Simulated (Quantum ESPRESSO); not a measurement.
# LiH (Fm-3m): what a setting does to the phonons, part 5 of 8

Which settings are enough for the phonons of LiH (Fm-3m)?

Quantum ESPRESSO 7.5; DFT LDA, scalar-relativistic, plane waves, PseudoDojo norm-conserving pseudopotentials.

So far. Step 19 (The series together: ecutwfc): The loosest runs are far off; in its optical modes the run next to the reference lies 0.19 cm⁻¹ from it. Step 30 (Linear response at Γ, k mesh 12×12×12): The highest optical mode without the LO-TO term lies at 647.5 cm⁻¹, +1.2 from the run before. The relaxed cell has a = 3.909 Å (conventional setting).

The database entry behind the starting cell differs from later determinations by our own check (the deuteride, about 0.2 % short), so it need not match the best structure at ambient conditions.

## Step 31: Ground state, k mesh 16×16×16

scf.in reads:

```
&control
   calculation = 'scf'
   prefix = 'x'
   outdir = './tmp'
   pseudo_dir = './pseudo'
   tprnfor = .true.
   tstress = .true.
/
&system
   ibrav = 0
   nat = 2
   ntyp = 2
   ecutwfc = 74.0
   occupations = 'fixed'
   nbnd = 4
/
&electrons
   conv_thr = 1.0d-12
   mixing_beta = 0.7
   electron_maxstep = 100
/
ATOMIC_SPECIES
 Li      6.9400  Li.upf
 H       1.0080  H.upf
CELL_PARAMETERS angstrom
    -1.954647871    0.000000000    1.954647871
     0.000000000    1.954647871    1.954647871
    -1.954647871    1.954647871    0.000000000
ATOMIC_POSITIONS crystal
 Li     0.000000000   0.000000000   0.000000000
 H      0.500000000   0.500000000   0.500000000
K_POINTS automatic
 16 16 16 0 0 0
```

Launch:

```console
> OMP_NUM_THREADS=1 mpirun -n 4 pw.x -nk 4 -in scf.in > scf.out
```

The program printed:

```text
[banners, grids, parts of the stress and lines that vanish by symmetry left out]
[banner, memory and clock lines left out]
Program PWSCF v.7.5

[...]
kinetic-energy cutoff     =      74.0000  Ry
     charge density cutoff     =     296.0000  Ry
     scf convergence threshold =      1.0E-12
[...]
Exchange-correlation= SLA  PW   NOGX NOGC
                           (   1   4   0   0   0   0   0)
[...]
48 Sym. Ops., with inversion, found
[...]
number of k points=   145
[...]
End of self-consistent calculation
[...]
highest occupied, lowest unoccupied level (ev):     1.0406    3.5849
!    total energy              =     -15.45007335 Ry
[...]
convergence has been achieved in   8 iterations
[...]
atom    1 type  1   force =     0.00000000    0.00000000    0.00000000
     atom    2 type  2   force =     0.00000000    0.00000000   -0.00000000
     Total force =     0.000000     Total SCF correction =     0.000000
[...]
total   stress  (Ry/bohr**3)                   (kbar)     P=       -0.43
[...]
XML data file, charge density, pseudopotentials, collected wavefunctions
```

Wall time 2.9 s (4 MPI ranks of Arm Neoverse V1, shared host).

## Step 32: Linear response at Γ, k mesh 16×16×16

It starts from a fresh copy of the ground state of step 31.

ph.in reads:

```
phonons
&inputph
   prefix = 'x'
   outdir = './tmp'
   fildyn = 's.dyn'
   tr2_ph = 1.0d-18
   epsil = .true.
/
0.000000000000 0.000000000000 0.000000000000
```

Launch:

```console
> OMP_NUM_THREADS=1 mpirun -n 4 ph.x -nk 4 -in ph.in > ph.out
```

The program printed:

```text
[banners, grids, parts of the stress and lines that vanish by symmetry left out]
[banner, memory and clock lines left out]
Program PHONON v.7.5

[...]
Exchange-correlation= PW
                           (   1   4   0   0   0   0   0)
[...]
kinetic-energy cut-off    =      74.0000  Ry
     charge density cut-off    =     296.0000  Ry
     convergence threshold     =      1.0E-18
[...]
Exchange-correlation= PW
                           (   1   4   0   0   0   0   0)
[...]
q = (   0.0000000   0.0000000   0.0000000 )
     49 Sym.Ops. (with q -> -q+G )
     G cutoff =  204.5958  (   8657 G-vectors)     FFT grid: ( 30, 30, 30)
     number of k points=   145
[...]
Mode symmetry, O_h (m-3m)  point group:
[...]
Dielectric constant
[...]
End of electric fields calculation
          Dielectric constant in cartesian axis
          (       4.986212048      -0.000000000      -0.000000000 )
[...]
Ey  (        0.00000        1.02590        0.00000 )
      Ez  (       -0.00000        0.00000        1.02590 )
           atom    2  H     Mean Z*:       -1.02589
      Ex  (       -1.02589        0.00000        0.00000 )
      Ey  (        0.00000       -1.02589       -0.00000 )
      Ez  (        0.00000       -0.00000       -1.02589 )
          Effective charges Sum: Mean:        0.00001
[...]
Effective charges (d Force / dE) in cartesian axis with asr applied:
           atom    1  Li    Mean Z*:        1.02589
[...]
atom    2  H     Mean Z*:       -1.02589
[...]
q = (    0.000000000   0.000000000   0.000000000 )
[...]
freq (    1) =       0.031717 [THz] =       1.057952 [cm-1]
     freq (    2) =       0.031717 [THz] =       1.057952 [cm-1]
     freq (    3) =       0.031717 [THz] =       1.057952 [cm-1]
     freq (    4) =      19.413871 [THz] =     647.577029 [cm-1]
     freq (    5) =      19.413871 [THz] =     647.577029 [cm-1]
     freq (    6) =      19.413871 [THz] =     647.577029 [cm-1]
[...]
Mode symmetry, O_h (m-3m)  point group:
     freq (   1-   3) =          1.1  [cm-1]   --> T_1u G_15  G_4- I
     freq (   4-   6) =        647.6  [cm-1]   --> T_1u G_15  G_4- I
```

Elapsed: 25 s, on 4 MPI ranks.

The highest optical mode without the LO-TO term lies at 647.6 cm⁻¹, +0.1 from the run before.

## Step 33: The series together: k divisions

No sum rule. Series, by row:

| k divisions (longest) | mode 1 (cm⁻¹) | mode 2 (cm⁻¹) | mode 3 (cm⁻¹) | mode 4 (cm⁻¹) | mode 5 (cm⁻¹) | mode 6 (cm⁻¹) | mean ε∞ | pressure (GPa) | CPU time (s) |
| --- | --- | --- | --- | --- | --- | --- | --- | --- | --- |
| 2 | -945.3 | -945.3 | -945.3 | -1.63 | -1.63 | -1.63 | 50.29 | 8.72 | 12.8 |
| 3 | 1.02 | 1.02 | 1.02 | 726.6 | 726.6 | 726.6 | 3.75 | -0.46 | 12.9 |
| 4 | -1.1 | -1.1 | -1.1 | 584.4 | 584.4 | 584.4 | 8.049 | 0.5 | 15.4 |
| 6 | 0.59 | 0.59 | 0.59 | 640.2 | 640.2 | 640.2 | 5.684 | 0.02 | 21.7 |
| 8 | 0.89 | 0.89 | 0.89 | 646.3 | 646.3 | 646.3 | 5.197 | -0.03 | 29.8 |
| 12 | 1.09 | 1.09 | 1.09 | 647.5 | 647.5 | 647.5 | 5.01 | -0.04 | 58.7 |
| 16 | 1.06 | 1.06 | 1.06 | 647.6 | 647.6 | 647.6 | 4.986 | -0.04 | 110.8 |

Shifts of the modes along the series. The frequency less that of the tightest run, optical mode 1 by k divisions:

| k divisions | frequency less that of the tightest run, optical mode 1 (cm⁻¹) |
| --- | --- |
| 2.00 | -1593 |
| 3.00 | 79.0 |
| 4.00 | -63.2 |
| 6.00 | -7.42 |
| 8.00 | -1.29 |
| 12.00 | -0.08 |
| 16.00 | 0 |

The loosest runs are far off; in its optical modes the run next to the reference lies 0.08 cm⁻¹ from it.

## Step 34: Ground state, ecutrho 296 Ry

Edit scf.in of step 31 so:

```diff
@@ -32,2 +32,2 @@
 K_POINTS automatic
- 16 16 16 0 0 0
+ 12 12 12 0 0 0
```

Launch:

```console
> OMP_NUM_THREADS=1 mpirun -n 4 pw.x -nk 4 -in scf.in > scf.out
```

The program printed:

```text
[banners, grids, parts of the stress and lines that vanish by symmetry left out]
[banner, memory and clock lines left out]
Program PWSCF v.7.5

[...]
kinetic-energy cutoff     =      74.0000  Ry
     charge density cutoff     =     296.0000  Ry
     scf convergence threshold =      1.0E-12
[...]
Exchange-correlation= SLA  PW   NOGX NOGC
                           (   1   4   0   0   0   0   0)
[...]
48 Sym. Ops., with inversion, found
[...]
number of k points=    72
[...]
End of self-consistent calculation
[...]
highest occupied, lowest unoccupied level (ev):     1.0406    3.5849
!    total energy              =     -15.45007258 Ry
[...]
convergence has been achieved in   8 iterations
[...]
atom    1 type  1   force =     0.00000000   -0.00000000   -0.00000000
     atom    2 type  2   force =    -0.00000000    0.00000000    0.00000000
     Total force =     0.000000     Total SCF correction =     0.000000
[...]
total   stress  (Ry/bohr**3)                   (kbar)     P=       -0.43
[...]
XML data file, charge density, pseudopotentials, collected wavefunctions
```

Elapsed: 1.8 s, on 4 MPI ranks; 7 s of CPU time.

## Step 35: Linear response at Γ, ecutrho 296 Ry

The density cutoff sets the real-space grid. Four times the wave cutoff is exact for the density of norm-conserving files; finer grids help exchange and correlation, core corrections and augmentation charges.

It starts from a fresh copy of the ground state of step 34.

ph.in is that of step 32.

Launch:

```console
> OMP_NUM_THREADS=1 mpirun -n 4 ph.x -nk 4 -in ph.in > ph.out
```

The program printed:

```text
[banners, grids, parts of the stress and lines that vanish by symmetry left out]
[banner, memory and clock lines left out]
Program PHONON v.7.5

[...]
Exchange-correlation= PW
                           (   1   4   0   0   0   0   0)
[...]
kinetic-energy cut-off    =      74.0000  Ry
     charge density cut-off    =     296.0000  Ry
     convergence threshold     =      1.0E-18
[...]
Exchange-correlation= PW
                           (   1   4   0   0   0   0   0)
[...]
q = (   0.0000000   0.0000000   0.0000000 )
     49 Sym.Ops. (with q -> -q+G )
     G cutoff =  204.5958  (   8657 G-vectors)     FFT grid: ( 30, 30, 30)
     number of k points=    72
[...]
Mode symmetry, O_h (m-3m)  point group:
[...]
Dielectric constant
[...]
End of electric fields calculation
          Dielectric constant in cartesian axis
          (       5.009671489       0.000000000      -0.000000000 )
[...]
Ey  (       -0.00000        1.02671        0.00000 )
      Ez  (       -0.00000        0.00000        1.02671 )
           atom    2  H     Mean Z*:       -1.02746
      Ex  (       -1.02746        0.00000        0.00000 )
      Ey  (        0.00000       -1.02746       -0.00000 )
      Ez  (        0.00000       -0.00000       -1.02746 )
          Effective charges Sum: Mean:       -0.00075
[...]
Effective charges (d Force / dE) in cartesian axis with asr applied:
           atom    1  Li    Mean Z*:        1.02709
[...]
atom    2  H     Mean Z*:       -1.02709
[...]
q = (    0.000000000   0.000000000   0.000000000 )
[...]
freq (    1) =       0.032737 [THz] =       1.091984 [cm-1]
     freq (    2) =       0.032737 [THz] =       1.091984 [cm-1]
     freq (    3) =       0.032737 [THz] =       1.091984 [cm-1]
     freq (    4) =      19.411655 [THz] =     647.503105 [cm-1]
     freq (    5) =      19.411655 [THz] =     647.503105 [cm-1]
     freq (    6) =      19.411655 [THz] =     647.503105 [cm-1]
[...]
Mode symmetry, O_h (m-3m)  point group:
     freq (   1-   3) =          1.1  [cm-1]   --> T_1u G_15  G_4- I
     freq (   4-   6) =        647.5  [cm-1]   --> T_1u G_15  G_4- I
```

Wall time 13 s (4 MPI ranks).

The highest optical mode without the LO-TO term lies at 647.5 cm⁻¹.

## Step 36: Self-consistent run for the response, ecutrho 444 Ry

Edit scf.in of step 34 so:

```diff
@@ -13,2 +13,3 @@
    ecutwfc = 74.0
+   ecutrho = 444.0
    occupations = 'fixed'
```

Launch:

```console
> OMP_NUM_THREADS=1 mpirun -n 4 pw.x -nk 4 -in scf.in > scf.out
```

The program printed:

```text
[banners, grids, parts of the stress and lines that vanish by symmetry left out]
[banner, memory and clock lines left out]
Program PWSCF v.7.5

[...]
kinetic-energy cutoff     =      74.0000  Ry
     charge density cutoff     =     444.0000  Ry
     scf convergence threshold =      1.0E-12
[...]
Exchange-correlation= SLA  PW   NOGX NOGC
                           (   1   4   0   0   0   0   0)
[...]
48 Sym. Ops., with inversion, found
[...]
number of k points=    72
[...]
End of self-consistent calculation
[...]
highest occupied, lowest unoccupied level (ev):     1.0406    3.5849
!    total energy              =     -15.45007258 Ry
[...]
convergence has been achieved in   8 iterations
[...]
atom    1 type  1   force =     0.00000000   -0.00000000   -0.00000000
     atom    2 type  2   force =    -0.00000000    0.00000000    0.00000000
     Total force =     0.000000     Total SCF correction =     0.000000
[...]
total   stress  (Ry/bohr**3)                   (kbar)     P=       -0.43
[...]
XML data file, charge density, pseudopotentials, collected wavefunctions
```

It took 1.9 s on 4 MPI ranks; 7.3 s of CPU time.

## Step 37: Zone-centre response, ecutrho 444 Ry

It starts from a fresh copy of the ground state of step 36.

ph.in is that of step 35.

Launch:

```console
> OMP_NUM_THREADS=1 mpirun -n 4 ph.x -nk 4 -in ph.in > ph.out
```

The program printed:

```text
[banners, grids, parts of the stress and lines that vanish by symmetry left out]
[banner, memory and clock lines left out]
Program PHONON v.7.5

[...]
Exchange-correlation= PW
                           (   1   4   0   0   0   0   0)
[...]
kinetic-energy cut-off    =      74.0000  Ry
     charge density cut-off    =     444.0000  Ry
     convergence threshold     =      1.0E-18
[...]
Exchange-correlation= PW
                           (   1   4   0   0   0   0   0)
[...]
q = (   0.0000000   0.0000000   0.0000000 )
     49 Sym.Ops. (with q -> -q+G )
     G cutoff =  306.8937  (  16049 G-vectors)     FFT grid: ( 36, 36, 36)
     G cutoff =  204.5958  (   8657 G-vectors)  smooth grid: ( 30, 30, 30)
     number of k points=    72
[...]
Mode symmetry, O_h (m-3m)  point group:
[...]
Dielectric constant
[...]
End of electric fields calculation
          Dielectric constant in cartesian axis
[...]
Ey  (        0.00000        1.02671        0.00000 )
      Ez  (       -0.00000        0.00000        1.02671 )
           atom    2  H     Mean Z*:       -1.02746
      Ex  (       -1.02746       -0.00000        0.00000 )
      Ey  (       -0.00000       -1.02746       -0.00000 )
      Ez  (        0.00000       -0.00000       -1.02746 )
          Effective charges Sum: Mean:       -0.00075
[...]
Effective charges (d Force / dE) in cartesian axis with asr applied:
           atom    1  Li    Mean Z*:        1.02709
[...]
atom    2  H     Mean Z*:       -1.02709
[...]
q = (    0.000000000   0.000000000   0.000000000 )
[...]
freq (    1) =       0.032292 [THz] =       1.077129 [cm-1]
     freq (    2) =       0.032292 [THz] =       1.077129 [cm-1]
     freq (    3) =       0.032292 [THz] =       1.077129 [cm-1]
     freq (    4) =      19.411655 [THz] =     647.503103 [cm-1]
     freq (    5) =      19.411655 [THz] =     647.503103 [cm-1]
     freq (    6) =      19.411655 [THz] =     647.503103 [cm-1]
[...]
Mode symmetry, O_h (m-3m)  point group:
     freq (   1-   3) =          1.1  [cm-1]   --> T_1u G_15  G_4- I
     freq (   4-   6) =        647.5  [cm-1]   --> T_1u G_15  G_4- I
```

It took 14 s on 4 MPI ranks.

The highest optical mode without the LO-TO term lies at 647.5 cm⁻¹, +0.0 from the run before.

## Step 38: Ground state, ecutrho 592 Ry

Edit scf.in of step 36 so:

```diff
@@ -13,3 +13,3 @@
    ecutwfc = 74.0
-   ecutrho = 444.0
+   ecutrho = 592.0
    occupations = 'fixed'
```

Launch:

```console
> OMP_NUM_THREADS=1 mpirun -n 4 pw.x -nk 4 -in scf.in > scf.out
```

The program printed:

```text
[banners, grids, parts of the stress and lines that vanish by symmetry left out]
[banner, memory and clock lines left out]
Program PWSCF v.7.5

[...]
kinetic-energy cutoff     =      74.0000  Ry
     charge density cutoff     =     592.0000  Ry
     scf convergence threshold =      1.0E-12
[...]
Exchange-correlation= SLA  PW   NOGX NOGC
                           (   1   4   0   0   0   0   0)
[...]
48 Sym. Ops., with inversion, found
[...]
number of k points=    72
[...]
End of self-consistent calculation
[...]
highest occupied, lowest unoccupied level (ev):     1.0406    3.5849
!    total energy              =     -15.45007258 Ry
[...]
convergence has been achieved in   8 iterations
[...]
atom    1 type  1   force =    -0.00000000   -0.00000000   -0.00000000
     atom    2 type  2   force =    -0.00000000   -0.00000000   -0.00000000
     Total force =     0.000000     Total SCF correction =     0.000000
[...]
total   stress  (Ry/bohr**3)                   (kbar)     P=       -0.43
[...]
XML data file, charge density, pseudopotentials, collected wavefunctions
```

Run time: 2 s. Hardware: 4 MPI ranks.

## Step 39: Linear response at Γ, ecutrho 592 Ry

It starts from a fresh copy of the ground state of step 38.

ph.in is that of step 37.

Launch:

```console
> OMP_NUM_THREADS=1 mpirun -n 4 ph.x -nk 4 -in ph.in > ph.out
```

The program printed:

```text
[banners, grids, parts of the stress and lines that vanish by symmetry left out]
[banner, memory and clock lines left out]
Program PHONON v.7.5

[...]
Exchange-correlation= PW
                           (   1   4   0   0   0   0   0)
[...]
kinetic-energy cut-off    =      74.0000  Ry
     charge density cut-off    =     592.0000  Ry
     convergence threshold     =      1.0E-18
[...]
Exchange-correlation= PW
                           (   1   4   0   0   0   0   0)
[...]
q = (   0.0000000   0.0000000   0.0000000 )
     49 Sym.Ops. (with q -> -q+G )
     G cutoff =  409.1916  (  24357 G-vectors)     FFT grid: ( 45, 45, 45)
     G cutoff =  204.5958  (   8657 G-vectors)  smooth grid: ( 30, 30, 30)
     number of k points=    72
[...]
Mode symmetry, O_h (m-3m)  point group:
[...]
Dielectric constant
[...]
End of electric fields calculation
          Dielectric constant in cartesian axis
[...]
Ey  (       -0.00000        1.02671       -0.00000 )
      Ez  (       -0.00000        0.00000        1.02671 )
           atom    2  H     Mean Z*:       -1.02746
      Ex  (       -1.02746       -0.00000       -0.00000 )
      Ey  (       -0.00000       -1.02746        0.00000 )
      Ez  (       -0.00000        0.00000       -1.02746 )
          Effective charges Sum: Mean:       -0.00075
[...]
Effective charges (d Force / dE) in cartesian axis with asr applied:
           atom    1  Li    Mean Z*:        1.02709
[...]
atom    2  H     Mean Z*:       -1.02709
[...]
q = (    0.000000000   0.000000000   0.000000000 )
[...]
freq (    1) =      -0.094686 [THz] =      -3.158378 [cm-1]
     freq (    2) =      -0.094686 [THz] =      -3.158378 [cm-1]
     freq (    3) =      -0.094686 [THz] =      -3.158378 [cm-1]
     freq (    4) =      19.411617 [THz] =     647.501832 [cm-1]
     freq (    5) =      19.411617 [THz] =     647.501832 [cm-1]
     freq (    6) =      19.411617 [THz] =     647.501832 [cm-1]
[...]
Mode symmetry, O_h (m-3m)  point group:
     freq (   1-   3) =         -3.2  [cm-1]   --> T_1u G_15  G_4- I
     freq (   4-   6) =        647.5  [cm-1]   --> T_1u G_15  G_4- I
```

Run time: 16 s. Hardware: 4 MPI ranks.

The highest optical mode without the LO-TO term lies at 647.5 cm⁻¹, +0.0 from the run before.

## Step 40: Ground state, ecutrho 740 Ry

Edit scf.in of step 38 so:

```diff
@@ -13,3 +13,3 @@
    ecutwfc = 74.0
-   ecutrho = 592.0
+   ecutrho = 740.0
    occupations = 'fixed'
```

Launch:

```console
> OMP_NUM_THREADS=1 mpirun -n 4 pw.x -nk 4 -in scf.in > scf.out
```

The program printed:

```text
[banners, grids, parts of the stress and lines that vanish by symmetry left out]
[banner, memory and clock lines left out]
Program PWSCF v.7.5

[...]
kinetic-energy cutoff     =      74.0000  Ry
     charge density cutoff     =     740.0000  Ry
     scf convergence threshold =      1.0E-12
[...]
Exchange-correlation= SLA  PW   NOGX NOGC
                           (   1   4   0   0   0   0   0)
[...]
48 Sym. Ops., with inversion, found
[...]
number of k points=    72
[...]
End of self-consistent calculation
[...]
highest occupied, lowest unoccupied level (ev):     1.0406    3.5849
!    total energy              =     -15.45007258 Ry
[...]
convergence has been achieved in   8 iterations
[...]
atom    1 type  1   force =     0.00000000    0.00000000   -0.00000000
     atom    2 type  2   force =     0.00000000    0.00000000    0.00000000
     Total force =     0.000000     Total SCF correction =     0.000000
[...]
total   stress  (Ry/bohr**3)                   (kbar)     P=       -0.43
[...]
XML data file, charge density, pseudopotentials, collected wavefunctions
```

Wall time 2 s (4 MPI ranks); 7.8 s of CPU time.

## Step 41: Linear response at Γ, ecutrho 740 Ry

It starts from a fresh copy of the ground state of step 40.

ph.in is that of step 39.

Launch:

```console
> OMP_NUM_THREADS=1 mpirun -n 4 ph.x -nk 4 -in ph.in > ph.out
```

The program printed:

```text
[banners, grids, parts of the stress and lines that vanish by symmetry left out]
[banner, memory and clock lines left out]
Program PHONON v.7.5

[...]
Exchange-correlation= PW
                           (   1   4   0   0   0   0   0)
[...]
kinetic-energy cut-off    =      74.0000  Ry
     charge density cut-off    =     740.0000  Ry
     convergence threshold     =      1.0E-18
[...]
Exchange-correlation= PW
                           (   1   4   0   0   0   0   0)
[...]
q = (   0.0000000   0.0000000   0.0000000 )
     49 Sym.Ops. (with q -> -q+G )
     G cutoff =  511.4896  (  34327 G-vectors)     FFT grid: ( 45, 45, 45)
     G cutoff =  204.5958  (   8657 G-vectors)  smooth grid: ( 30, 30, 30)
     number of k points=    72
[...]
Mode symmetry, O_h (m-3m)  point group:
[...]
Dielectric constant
[...]
End of electric fields calculation
          Dielectric constant in cartesian axis
[...]
Ey  (        0.00000        1.02671        0.00000 )
      Ez  (        0.00000       -0.00000        1.02671 )
           atom    2  H     Mean Z*:       -1.02746
      Ex  (       -1.02746       -0.00000        0.00000 )
      Ey  (        0.00000       -1.02746        0.00000 )
      Ez  (       -0.00000        0.00000       -1.02746 )
          Effective charges Sum: Mean:       -0.00075
[...]
Effective charges (d Force / dE) in cartesian axis with asr applied:
           atom    1  Li    Mean Z*:        1.02709
[...]
atom    2  H     Mean Z*:       -1.02709
[...]
q = (    0.000000000   0.000000000   0.000000000 )
[...]
freq (    1) =      -0.094688 [THz] =      -3.158460 [cm-1]
     freq (    2) =      -0.094688 [THz] =      -3.158460 [cm-1]
     freq (    3) =      -0.094688 [THz] =      -3.158460 [cm-1]
     freq (    4) =      19.411617 [THz] =     647.501833 [cm-1]
     freq (    5) =      19.411617 [THz] =     647.501833 [cm-1]
     freq (    6) =      19.411617 [THz] =     647.501833 [cm-1]
[...]
Mode symmetry, O_h (m-3m)  point group:
     freq (   1-   3) =         -3.2  [cm-1]   --> T_1u G_15  G_4- I
     freq (   4-   6) =        647.5  [cm-1]   --> T_1u G_15  G_4- I
```

The job ended after 17 s (4 MPI ranks).

The highest optical mode without the LO-TO term lies at 647.5 cm⁻¹, +0.0 from the run before.

[end of part 5 of 8]

[Host names and launcher messages were left out of these logs when they were recorded.]

[Logs are printed without paths, hosts, clocks, repeated set-up lines and the standing remarks that a program may print on its own settings, such as how far it seeks lower states.]

[Hosts, paths, dates, database ids (printed as entryN), source tags and the programs' standing remarks are cut or masked in the printed files.]
